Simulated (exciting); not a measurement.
Consider ZnGa2S4, space group P-42m.

```xyz
7
Lattice="5.1945 0.0000 0.0000 0.0000 5.1945 0.0000 0.0000 0.0000 5.3687" Properties=species:S:1:pos:R:3 pbc="T T T"
Ga    2.5973    0.0000    2.6843
Ga    0.0000    2.5973    2.6843
Zn    0.0000    0.0000    0.0000
S     3.8319    1.3627    4.0547
S     1.3627    3.8319    4.0547
S     1.3627    1.3627    1.3140
S     3.8319    3.8319    1.3140
```

Absorber: atom 3, with 4 S at 2.33 Å (tetrahedral, site symmetry -42m). Method: exciting, all-electron LAPW+lo, LDA, exchange and screened direct term (singlet BSE), 3×3×2 shifted k points, 48 conduction bands, |G+q| up to 3 bohr⁻¹, full RPA screening with nempty = 85, Lorentzian half width 0.83 eV.

Q: Predict the Zn K near-edge structure at this level.

Bound core exciton? Undecided on this mesh: the first bright state (over 5 % of the brightest) lies at 0.48 eV from the Kohn–Sham onset and at -0.47 eV from the lowest bare transition of its own mesh; weaker or dark states reach down to 0.29 eV. Maxima (height): 3.9 eV (1.00), 9.2 eV (0.56) and 12.8 eV (0.57).

Energy from the Kohn–Sham onset, core level to the lowest empty state found on the meshes used; Im ε in relative units:

| E (eV) | Im ε |
| --- | --- |
| -5.5 | 0.02 |
| -5.0 | 0.03 |
| -4.5 | 0.03 |
| -4.0 | 0.04 |
| -3.5 | 0.04 |
| -3.0 | 0.05 |
| -2.5 | 0.06 |
| -2.0 | 0.07 |
| -1.5 | 0.09 |
| -1.0 | 0.12 |
| -0.5 | 0.17 |
| 0.0 | 0.26 |
| 0.5 | 0.39 |
| 1.0 | 0.49 |
| 1.5 | 0.56 |
| 2.0 | 0.61 |
| 2.5 | 0.68 |
| 3.0 | 0.82 |
| 3.5 | 0.96 |
| 4.0 | 1.00 |
| 4.5 | 0.90 |
| 5.0 | 0.74 |
| 5.5 | 0.63 |
| 6.0 | 0.57 |
| 6.5 | 0.55 |
| 7.0 | 0.56 |
| 7.5 | 0.54 |
| 8.0 | 0.51 |
| 8.5 | 0.52 |
| 9.0 | 0.55 |
| 9.5 | 0.55 |
| 10.0 | 0.54 |
| 10.5 | 0.53 |
| 11.0 | 0.54 |
| 11.5 | 0.56 |
| 12.0 | 0.56 |
| 12.5 | 0.57 |
| 13.0 | 0.57 |
| 13.5 | 0.54 |
| 14.0 | 0.51 |
| 14.5 | 0.47 |
| 15.0 | 0.45 |
| 15.5 | 0.45 |
| 16.0 | 0.44 |
| 16.5 | 0.44 |
| 17.0 | 0.46 |

A mesh of 18 points doesn't converge binding energies, and fine structure above the first lines is partly noise of the mesh. Exchange and the short-range direct term aren't converged in the kernel cutoff. The zero comes from the unshifted 3×3×3 ground-state mesh; it is exact only where the band minimum lies on that mesh. The structure is a Materials Project entry, computed there, and may be a hypothetical form.

Wall times in the study that this comes from, which may hold more runs than are used here (exciting, LDA, LAPW, ZnGa2S4, 7 atoms), all on 2 MPI ranks of Arm Neoverse V1, shared host:

| run | k-mesh | empty bands | runs | wall time |
| --- | --- | --- | --- | --- |
| SCF | 3×3×3 | – | 2 | 81 s each |
| core-level BSE | 3×3×2 | 48 | 1 | 26 min |

Each time is that of one step. Some steps read the files of earlier runs, which need not all be listed here.

[Banner, clock and machine lines of the logs are left out without a mark of their own.]

[Logs are printed without paths, hosts, clocks, repeated set-up lines and the standing remarks that a program may print on its own settings, such as how far it seeks lower states.]

[Hosts, paths, dates, database ids (printed as entryN), source tags and the programs' standing remarks are cut or masked in the printed files.]
